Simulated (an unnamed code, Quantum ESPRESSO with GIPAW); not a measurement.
# 19F assignment in YF3 (Waimirite-(Y))

The values are calculated: DFT, PBEsol, plane-wave PAW (pslibrary 1.0.0 recipes), scalar-relativistic, GIPAW shieldings (Quantum ESPRESSO with GIPAW, a patched development version). Reference lines, from the same functional and files: 19F: δ = (96.6 − σ) / 1.227, zero at CFCl3, fitted to 12 measured values, from BaF2, BaLiF3, CdF2, InF3, K3YF6, KF, LiF, MgF2 and NaF and others, with a scatter of 6.8 ppm r.m.s. (this compound left out) (CaF2, LaF3 and ScF3 fall off this line, as semilocal functionals put their cations' empty d or f shells too low, and are left out), on σ without the shape term. Kinds of site that fitted badly were split off after the misses were seen, so the scatter is that of the points kept. Spans are on the shift scale.

```cif
data_structure
_symmetry_space_group_name_H-M 'P 1'
_symmetry_Int_Tables_number 1
_cell_length_a 6.3537
_cell_length_b 6.8545
_cell_length_c 4.3953
_cell_angle_alpha 90.000
_cell_angle_beta 90.000
_cell_angle_gamma 90.000
_cell_volume 191.42
loop_
_atom_site_label
_atom_site_type_symbol
_atom_site_fract_x
_atom_site_fract_y
_atom_site_fract_z
_atom_site_occupancy
Y1 Y 0.63124 0.75000 0.93968 1
Y2 Y 0.86876 0.25000 0.43968 1
Y3 Y 0.13124 0.75000 0.56032 1
Y4 Y 0.36876 0.25000 0.06032 1
F5 F 0.16433 0.43676 0.37602 1
F6 F 0.33567 0.56324 0.87602 1
F7 F 0.66433 0.06324 0.12398 1
F8 F 0.83567 0.93676 0.62398 1
F9 F 0.83567 0.56324 0.62398 1
F10 F 0.66433 0.43676 0.12398 1
F11 F 0.33567 0.93676 0.87602 1
F12 F 0.16433 0.06324 0.37602 1
F13 F 0.47581 0.75000 0.40819 1
F14 F 0.02419 0.25000 0.90819 1
F15 F 0.97581 0.75000 0.09181 1
F16 F 0.52419 0.25000 0.59181 1
```

The cell is an entry of the Crystallography Open Database. The coordinates shown are those after relaxation (atoms relaxed).

The F sites:

```csv
site,atom no.,atoms in cell,site symmetry,surroundings,bonds (Å)
F(1),5,8,1,bound to Y3,2.29 to 2.30
F(2),13,4,m,bound to Y3,2.28 to 2.54
```

The lines to be assigned:

```csv
line,δ_iso (ppm),relative area,span (ppm),skew
A,-47.1,2,62.7,-0.01
B,-55.7,1,143.2,0.29
```

Simulated spectrum: 19F MAS at 100 kHz, 11.7 T (468.9 MHz), lines broadened by 2 ppm; rigid lattice, with dipolar and J couplings left out. Lines over 1.5 % of the strongest (ppm: area): -47.1: 1.00, -55.7: 0.49.

Q: Assign the lines to the sites.

A: A is F(1) (bound to Y3); B is F(2) (bound to Y3). The areas settle A and B, whose multiplicities are unique.

Measured cost of this study's runs, whether or not they are used above (PBEsol, YF3, 16 atoms, k-mesh 2×2×3, cutoff 55 Ry), all on 8 MPI ranks of Arm Neoverse V2, shared host:

| program | run | wall time |
| --- | --- | --- |
| Quantum ESPRESSO's pw.x | SCF | 18 s |
| Quantum ESPRESSO's gipaw.x | NMR shieldings | 91 s |

Each time is that of one step. Some steps read the files of earlier runs, which need not all be listed here.

[Banner, clock, file and message-heading lines were taken out of the pw.x and gipaw.x logs.]

[Logs are printed without paths, hosts, clocks, repeated set-up lines and the standing remarks that a program may print on its own settings, such as how far it seeks lower states.]

[Hosts, paths, dates, database ids (printed as entryN), source tags and the programs' standing remarks are cut or masked in the printed files.]

[This study's Quantum ESPRESSO runs used a patched development version (8.0dev).]
